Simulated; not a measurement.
## V_Li (−1) in a 54-atom cell of LiF (Fm-3m)

How does the lattice of LiF (Fm-3m) respond to V_Li at charge −1, and which states lie at the filling edge? The model is a cell of 54 host atoms with 1 Li taken out.

Method: plane-wave PAW DFT, PBEsol; relaxation and single points of a defect supercell at fixed charge in a uniform background.

Most raw output is cut from this account.

## (1) The starting structure

The cell holds 53 atoms: 26 Li and 27 F. Its edges and angles: a = 8.499 Å, b = 8.499 Å, c = 8.499 Å, α = 60.0°, β = 60.0°, γ = 60.0°. It derives from LiF (space group Fm-3m). Nearest the centre at fractional (0.667, 0.667, 0.333): F28 at 2.00 Å, F32 at 2.00 Å, F44 at 2.00 Å, F34 at 2.00 Å, F46 at 2.00 Å, F50 at 2.00 Å, Li13 at 2.83 Å, Li9 at 2.83 Å. The cell carries charge −1.

Known beforehand: the electronic dielectric constant, 2.09, and the static one, 9.46, from a response run on this crystal (DFPT, PBEsol) at that run's own cell.

The cell's shortest repeat is 8.5 Å.

## (2) Relaxation, PBEsol

Random displacements of about 0.05 Å break the site symmetry at the start, so that the relaxation can reach a distorted minimum if there is one. Forces are taken at one point at (¼, ¼, ¼). The cell holds 1 electron more than the neutral one, with a uniform background that keeps it neutral on the whole.

File qm1.relax/input.yaml:

```yaml
crystal:
  lattice:
    - [0.0, 6.00988155, 6.00988155]
    - [6.00988155, 0.0, 6.00988155]
    - [6.00988155, 6.00988155, 0.0]
  atoms:
    - { symbol: Li, position: [0.0, 0.0, 0.0] }
    - { symbol: F, position: [0.16666667, 0.16666667, 0.16666667] }
    - { symbol: Li, position: [0.0, 0.0, 0.33333333] }
    - { symbol: F, position: [0.16666667, 0.16666667, 0.5] }
    - { symbol: Li, position: [0.0, 0.0, 0.66666667] }
    - { symbol: F, position: [0.16666667, 0.16666667, 0.83333333] }
    - { symbol: Li, position: [0.0, 0.33333333, 0.0] }
    - { symbol: F, position: [0.16666667, 0.5, 0.16666667] }
    - { symbol: Li, position: [0.0, 0.33333333, 0.33333333] }
    - { symbol: F, position: [0.16666667, 0.5, 0.5] }
    - { symbol: Li, position: [0.0, 0.33333333, 0.66666667] }
    - { symbol: F, position: [0.16666667, 0.5, 0.83333333] }
    - { symbol: Li, position: [0.0, 0.66666667, 0.0] }
    - { symbol: F, position: [0.16666667, 0.83333333, 0.16666667] }
    - { symbol: Li, position: [0.0, 0.66666667, 0.33333333] }
    - { symbol: F, position: [0.16666667, 0.83333333, 0.5] }
    - { symbol: Li, position: [0.0, 0.66666667, 0.66666667] }
    - { symbol: F, position: [0.16666667, 0.83333333, 0.83333333] }
    - { symbol: Li, position: [0.33333333, 0.0, 0.0] }
    - { symbol: F, position: [0.5, 0.16666667, 0.16666667] }
    - { symbol: Li, position: [0.33333333, 0.0, 0.33333333] }
    - { symbol: F, position: [0.5, 0.16666667, 0.5] }
    - { symbol: Li, position: [0.33333333, 0.0, 0.66666667] }
    - { symbol: F, position: [0.5, 0.16666667, 0.83333333] }
    - { symbol: Li, position: [0.33333333, 0.33333333, 0.0] }
    - { symbol: F, position: [0.5, 0.5, 0.16666667] }
    - { symbol: Li, position: [0.33333333, 0.33333333, 0.33333333] }
    - { symbol: F, position: [0.5, 0.5, 0.5] }
    - { symbol: Li, position: [0.33333333, 0.33333333, 0.66666667] }
    - { symbol: F, position: [0.5, 0.5, 0.83333333] }
    - { symbol: Li, position: [0.33333333, 0.66666667, 0.0] }
    - { symbol: F, position: [0.5, 0.83333333, 0.16666667] }
    - { symbol: Li, position: [0.33333333, 0.66666667, 0.33333333] }
    - { symbol: F, position: [0.5, 0.83333333, 0.5] }
    - { symbol: Li, position: [0.33333333, 0.66666667, 0.66666667] }
    - { symbol: F, position: [0.5, 0.83333333, 0.83333333] }
    - { symbol: Li, position: [0.66666667, 0.0, 0.0] }
    - { symbol: F, position: [0.83333333, 0.16666667, 0.16666667] }
    - { symbol: Li, position: [0.66666667, 0.0, 0.33333333] }
    - { symbol: F, position: [0.83333333, 0.16666667, 0.5] }
    - { symbol: Li, position: [0.66666667, 0.0, 0.66666667] }
    - { symbol: F, position: [0.83333333, 0.16666667, 0.83333333] }
    - { symbol: Li, position: [0.66666667, 0.33333333, 0.0] }
    - { symbol: F, position: [0.83333333, 0.5, 0.16666667] }
    - { symbol: Li, position: [0.66666667, 0.33333333, 0.33333333] }
    - { symbol: F, position: [0.83333333, 0.5, 0.5] }
    - { symbol: Li, position: [0.66666667, 0.33333333, 0.66666667] }
    - { symbol: F, position: [0.83333333, 0.5, 0.83333333] }
    - { symbol: Li, position: [0.66666667, 0.66666667, 0.0] }
    - { symbol: F, position: [0.83333333, 0.83333333, 0.16666667] }
    - { symbol: F, position: [0.83333333, 0.83333333, 0.5] }
    - { symbol: Li, position: [0.66666667, 0.66666667, 0.66666667] }
    - { symbol: F, position: [0.83333333, 0.83333333, 0.83333333] }
  host:
    repeats: [3, 3, 3]
    atoms:
      - { symbol: Li, position: [0.0, 0.0, 0.0] }
      - { symbol: F, position: [0.5, 0.5, 0.5] }
total_charge: -1
basis:
  ecutwfc: 420
  xc_grid: 2
hamiltonian:
  xc: pbesol
  pseudopotentials: { kind: paw, paw: { folder: soft_1 }, xc_functional: pbe }
kpoints:
  mp_grid: { grid: [1, 1, 1], shift: [0.25, 0.25, 0.25] }
scf:
  occupations: { method: fixed }
  max_iter: 80
output:
  forces: true
  charged_corrections:
    epsilon: 2.09
    static_epsilon: 9.46
    defect_position: [0.666667, 0.666667, 0.333333]
relax:
  f_tol: 0.02
  max_steps: 80
  random_displacement: { amplitude: 0.05, seed: 2249 }
checkpoint:
  write: "../qm1.relax.run"
  compress: false
  write_wavefunctions: true
  write_every: 100000
```

Started as:

```
> dft run input.yaml --threads 4 --pin off --max-ram 7536MiB --backend cpu --events-out ev --progress --plain --runs-dir out
```

The job ended after 24 s (4 threads of Arm Neoverse V1, shared host; peak memory 0.78 GiB).

The steps of the relaxation:

```csv
step,energy less that of the first step (eV),largest force component (eV/Å)
1,0.0000,1.0448
2,-0.5792,0.3895
3,-0.8211,0.0357
4,-0.8235,0.0015
```

The atoms that moved most (Å, from the sites as typed, ahead of the random displacement, the mean shift of all atoms taken out):

```csv
atom,dx,dy,dz,length
F28,0.000,0.000,-0.108,0.108
F50,0.000,0.001,0.108,0.108
F44,-0.108,0.000,0.000,0.108
F46,0.000,0.108,0.000,0.108
F34,0.108,0.000,0.000,0.108
F32,0.000,-0.108,0.000,0.108
Li45,0.057,0.000,0.057,0.081
Li49,0.057,0.057,0.000,0.081
```

The largest force component ends at 0.0015 eV/Å, within the tolerance of 0.02 eV/Å. The energy fell by 0.82 eV, counted from the randomly displaced start.

Neighbours of the ideal centre at the end:

```csv
atom,distance (Å)
F50,2.109
F34,2.109
F32,2.110
F46,2.113
F44,2.114
F28,2.114
Li39,2.749
Li37,2.750
Li21,2.751
Li15,2.752
Li52,2.752
Li49,2.753
Li13,2.753
Li35,2.754
Li33,2.754
Li45,2.756
```

## (3) Single point

Defect states can disperse in a cell of this size, so the energy is taken again at a 2×2×2 shifted mesh, on the relaxed structure. This run also reports how far each state near the gap is spread.

The sampling is now a 2×2×2 shifted mesh.

File qm1.point/input.yaml:

```yaml
crystal:
  checkpoint: "../qm1.relax.run"
  host: checkpoint
total_charge: -1
basis:
  ecutwfc: 420
  xc_grid: 2
hamiltonian:
  xc: pbesol
  pseudopotentials: { kind: paw, paw: { folder: soft_1 }, xc_functional: pbe }
kpoints:
  mp_grid: { grid: [2, 2, 2], shift: [0.5, 0.5, 0.5] }
scf:
  occupations: { method: fermi_dirac, width: 0.01 }
  max_iter: 80
output:
  forces: true
  eigenvalues: true
  charged_corrections:
    epsilon: 2.09
    static_epsilon: 9.46
    defect_position: [0.666667, 0.666667, 0.333333]
  eigenstates: { localisation: true }
  populations: true
  band_densities: [{ bands: [v1, v1] }, { bands: [c1, c1] }]
  write_density: true
  write_potential: true
  volumetric_format: npy
checkpoint:
  read: "../qm1.relax.run"
  write: "../qm1.point.run"
  compress: false
  write_wavefunctions: false
  write_every: 100000
```

Run time: 30 s. Hardware: 4 threads; peak memory 1.7 GiB.

Under PBEsol at a 2×2×2 shifted mesh the largest force component on this structure is 0.01 eV/Å.

States next to the filling edge at the first k-point, on the run's own zero (eigenstates.tsv). The participation number counts the atoms that a state is spread over, of 53; bands count from 0.

```csv
spin,band,energy (eV),occupation,participation,largest share on,share
both,128,0.738,2.00,20.3,F46,0.07
both,129,0.767,2.00,13.3,F50,0.11
both,130,0.917,2.00,10.3,F28,0.16
both,131,0.917,2.00,10.3,F46,0.19
both,132,0.943,2.00,12.8,F34,0.16
both,133,0.943,2.00,12.8,F32,0.13
both,134,10.066,0.00,52.8,F6,0.02
both,135,11.107,0.00,52.1,F6,0.02
both,136,11.494,0.00,44.3,F8,0.03
both,137,11.570,0.00,47.0,F6,0.04
both,138,11.595,0.00,42.2,F10,0.04
```

Under PBEsol at the first k-point of a 2×2×2 shifted mesh, the highest filled state is spread over 13 of 53 atoms, and the lowest empty one, 9.12 eV above it, is spread over 53 of 53 atoms.

Löwdin populations of the atoms near the centre, and their excess over far atoms of the same element, which can also hold differences between inequivalent host sites (the log counts sites from 0):

```csv
atom,distance from the centre (Å),electrons,excess
F50,2.11,7.732,0.009
F34,2.11,7.732,0.009
F32,2.11,7.732,0.009
F46,2.11,7.732,0.009
F44,2.11,7.732,0.009
F28,2.11,7.732,0.009
Li39,2.75,2.222,-0.003
Li37,2.75,2.222,-0.003
```

Smooth density of the highest filled band in the ac plane at fractional y = 0.667, through the centre, with atoms of Li within 0.45 Å of it.

Values in units of 1e-3 Å⁻³, 13 rows by 16 columns, each cell a mean:
```
0.1 0.1 0.2 0.2 0.0 0.0 0.0 0.1 0.2 0.2 0.0 0.1 0.1 0.1 0.1 0.0
0.2 0.2 0.1 0.2 0.2 0.1 0.1 0.1 0.1 0.2 0.1 0.1 0.1 0.1 0.2 0.1
0.1 0.2 0.2 0.1 0.2 0.1 0.2 0.2 0.1 0.1 0.1 0.1 0.2 0.1 0.1 0.1
0.0 0.1 0.2 0.2 0.1 0.1 0.0 0.1 0.1 0.1 0.1 0.1 0.2 0.1 0.0 0.0
0.0 0.0 0.1 0.1 0.1 0.1 0.0 0.2 0.4 0.3 0.1 0.1 0.0 0.1 0.1 0.0
0.0 0.0 0.1 0.2 0.1 0.1 0.2 0.5 1.5 1.7 0.5 0.3 0.2 0.2 0.3 0.1
0.1 0.2 0.1 0.1 0.1 0.2 0.9 1.4 1.2 1.6 0.9 1.2 1.6 0.3 0.2 0.1
0.1 0.2 0.1 0.1 0.1 0.1 0.7 1.8 1.3 0.4 0.2 0.7 2.1 1.4 0.3 0.1
0.0 0.1 0.1 0.1 0.1 0.1 0.1 0.6 0.8 0.3 0.0 0.1 0.5 0.9 0.4 0.1
0.1 0.1 0.1 0.2 0.2 0.0 0.1 0.5 1.9 1.8 0.4 0.3 0.6 1.7 1.6 0.4
0.1 0.1 0.1 0.1 0.2 0.1 0.1 0.1 0.8 1.9 1.0 1.1 1.4 1.2 1.5 0.7
0.1 0.2 0.2 0.1 0.0 0.0 0.2 0.3 0.1 0.3 0.3 0.8 1.9 1.2 0.4 0.2
0.0 0.1 0.1 0.0 0.0 0.0 0.0 0.1 0.1 0.0 0.1 0.1 0.4 0.4 0.2 0.0
```
Columns run along a (8.5 Å), rows up along c (8.5 Å). Atoms in or near the plane, at fractional coordinates: Li at (0.99, 0.01), Li at (0.99, 0.33), Li at (0.00, 0.67), Li at (0.33, 0.00), Li at (0.34, 0.33), Li at (0.34, 0.66), Li at (0.67, 0.01), Li at (0.67, 0.66).

Smooth density of the lowest empty band in the ac plane at fractional y = 0.667, through the centre, with atoms of Li within 0.45 Å of it.

Ten steps, logarithmic in the rise over the least value, from '0' (0.21 × 1e-2 Å⁻³) to '9' (1.06 × 1e-2 Å⁻³), each cell a mean:
```
757888658667887475577753
668888775467778766777777
888888887778888888887777
888888888788888888888778
888888888777888888888877
778888877777777788888766
567888654577774557888746
957888679557760885788748
966787659816663696577765
446777751226666210577776
777877776567776665677777
888887777667777777777777
888888777667788877777777
788888755667788888777655
478888655067788888877516
858888679647788888877539
857888758706778888887636
247888875346777888887663
677887887767777788887766
777888787777777777777766
777788777777776677777766
577787666777774146666622
567777465677771762666538
947887599477774895577639
```
Columns run along a (8.5 Å), rows up along c (8.5 Å). Atoms in or near the plane, at fractional coordinates: Li at (0.99, 0.01), Li at (0.99, 0.33), Li at (0.00, 0.67), Li at (0.33, 0.00), Li at (0.34, 0.33), Li at (0.34, 0.66), Li at (0.67, 0.01), Li at (0.67, 0.66).

Electrostatic potential energy in the ac plane at fractional y = 0.667, through the centre, with atoms of Li within 0.45 Å of it. With pseudopotentials it is smooth inside the atoms' cores, unlike the true potential.

Values in eV, 13 rows by 16 columns, each cell a mean:
```
-17  -3   6   7   0 -17 -14   4   7   5  -9 -16   0   7   6  -5
  5   5   7   8   7   5   3   6   7   8   7   5   5   7   7   7
  6   8   8   7   5   6   7   7   7   5   6   7   8   7   5   4
-12   4   7   5  -8 -15   0   7   6  -5 -16  -3   6   7   0 -18
-26  -7   6   6  -5 -25 -19   3   7  -1 -23 -22   0   7   4 -14
 -1   1   6   7   6  -1  -4   4   8   7   1  -5   2   7   7   5
  7   7   7   7   6   6   7   8   9  10   9   8   7   7   6   6
 -1   7   8   5  -5  -8   3   8  10  10  10  10   9   7   0 -10
-24  -1   7   6  -8 -27 -16   5   9  10  10  10  10   8   0 -23
-11  -2   6   8   5  -5  -9   3   8  10  10  10  10   9   7  -1
  6   6   7   7   7   7   6   6   7   7   8   9  10   9   8   7
  3   7   7   5  -1   1   6   7   6   0  -3   4   8   7   2  -4
-20   1   7   4 -15 -25  -6   6   6  -6 -26 -17   3   7  -2 -24
```
Columns run along a (8.5 Å; values clipped at the 3rd and 97th percentile), rows up along c (8.5 Å). Atoms in or near the plane, at fractional coordinates: Li at (0.99, 0.01), Li at (0.99, 0.33), Li at (0.00, 0.67), Li at (0.33, 0.00), Li at (0.34, 0.33), Li at (0.34, 0.66), Li at (0.67, 0.01), Li at (0.67, 0.66).

## (4) A variation

The first relaxation is repeated from another random start, with a change in its input.

File qm1.try0/input.yaml:

```yaml
crystal:
  lattice:
    - [0.0, 6.00988155, 6.00988155]
    - [6.00988155, 0.0, 6.00988155]
    - [6.00988155, 6.00988155, 0.0]
  atoms:
    - { symbol: Li, position: [0.0, 0.0, 0.0] }
    - { symbol: F, position: [0.16666667, 0.16666667, 0.16666667] }
[... 6 atom lines left out ...]
    - { symbol: Li, position: [0.0, 0.33333333, 0.33333333] }
[... 3 atom lines left out ...]
    - { symbol: Li, position: [0.0, 0.66666667, 0.0] }
[... 14 atom lines left out ...]
    - { symbol: F, position: [0.5, 0.5, 0.5] }
[... 3 atom lines left out ...]
    - { symbol: F, position: [0.5, 0.83333333, 0.16666667] }
    - { symbol: Li, position: [0.33333333, 0.66666667, 0.33333333] }
    - { symbol: F, position: [0.5, 0.83333333, 0.5] }
    - { symbol: Li, position: [0.33333333, 0.66666667, 0.66666667] }
[... 3 atom lines left out ...]
    - { symbol: Li, position: [0.66666667, 0.0, 0.33333333] }
[... 4 atom lines left out ...]
    - { symbol: F, position: [0.83333333, 0.5, 0.16666667] }
    - { symbol: Li, position: [0.66666667, 0.33333333, 0.33333333] }
    - { symbol: F, position: [0.83333333, 0.5, 0.5] }
[... 3 atom lines left out ...]
    - { symbol: F, position: [0.83333333, 0.83333333, 0.16666667] }
[... 2 atom lines left out ...]
    - { symbol: F, position: [0.83333333, 0.83333333, 0.83333333] }
  host:
    repeats: [3, 3, 3]
    atoms:
      - { symbol: Li, position: [0.0, 0.0, 0.0] }
      - { symbol: F, position: [0.5, 0.5, 0.5] }
total_charge: -1
basis:
  ecutwfc: 420
  xc_grid: 2
hamiltonian:
  xc: pbesol
  pseudopotentials: { kind: paw, paw: { folder: soft_1 }, xc_functional: pbe }
kpoints:
  mp_grid: { grid: [1, 1, 1], shift: [0.25, 0.25, 0.25] }
scf:
  occupations: { method: fixed }
  max_iter: 80
output:
  forces: true
  charged_corrections:
    epsilon: 2.09
    static_epsilon: 9.46
    defect_position: [0.666667, 0.666667, 0.333333]
relax:
  f_tol: 0.1
  max_steps: 40
  random_displacement: { amplitude: 0.05, seed: 2349 }
```

The job ended after 14 s (4 threads; peak memory 0.74 GiB; 50 s of CPU time).

What was changed: loose forces. The energy moves by 0.7 meV alone, so this change doesn't matter here.

From the caveats of place-levels on the PBEsol run of this state at a 2×2×2 shifted mesh, each cut to its opening words:

- charge −1: it parts from the run at its places by a charge that spreads by about 2.5 Å along one vector (1.2 Å or more is wide), by its potential at epsilon 2.09, taken [...]
- charge −1: its alignment with the host at atomic sites is doubtful: the cell is too small to show whether the defect's potential has decayed: take a larger one

## (5) Summary of results

```json
{"charge": "−1", "total moment": "none, the run has no spin polarisation", "energy gained in the first finished relaxation of this state as set up": "0.82 eV, from the randomly displaced start", "largest displacement from the ideal sites": "0.11 Å", "atoms nearest to the centre": "F 2.11, F 2.11, F 2.11, F 2.11, F 2.11, F 2.11 Å", "highest filled state at the first k-point": "spread over 13 of 53 atoms", "lowest empty state at the first k-point": "9.12 eV above it, spread over 53 of 53 atoms"}
```

At charge −1 the cell relaxes by 0.82 eV from its start (a figure that depends in part on that start) in its first finished relaxation; after the last one (PBEsol) atoms stand up to 0.11 Å from the ideal sites; at the first k-point the highest filled state is spread over 13 of 53 atoms and the lowest empty one lies 9.12 eV above it. place-levels (PBEsol) holds charge −1 at 0 μB, and puts (0/−1) at 0.34 eV above the valence top, with a gap of 9.06 eV. The energy fell by 0.823 eV from the randomly displaced start; against the sites as typed, F28 ends farthest off, by 0.11 Å, once the mean shift is taken out. Against a neutral run at the same places, place-levels reads the difference in charge as wide (2.48 Å where it is widest against the cell, wide from 1.20 Å); the carrier so read can be that of either run. Keep in mind: the images are only 8.5 Å apart; PBEsol makes the gap too small and tends to spread out bound carriers.

[Logs are printed without paths, hosts, clocks, repeated set-up lines and the standing remarks that a program may print on its own settings, such as how far it seeks lower states.]

[Hosts, paths, dates, database ids (printed as entryN), source tags and the programs' standing remarks are cut or masked in the printed files.]

[A defect's name tells the site on which it was built; relaxed atoms can leave that site.]

[For some hosts the program warned that the k-mesh of the response run may be too coarse for force constants and the static dielectric constant; such warnings are not shown here.]
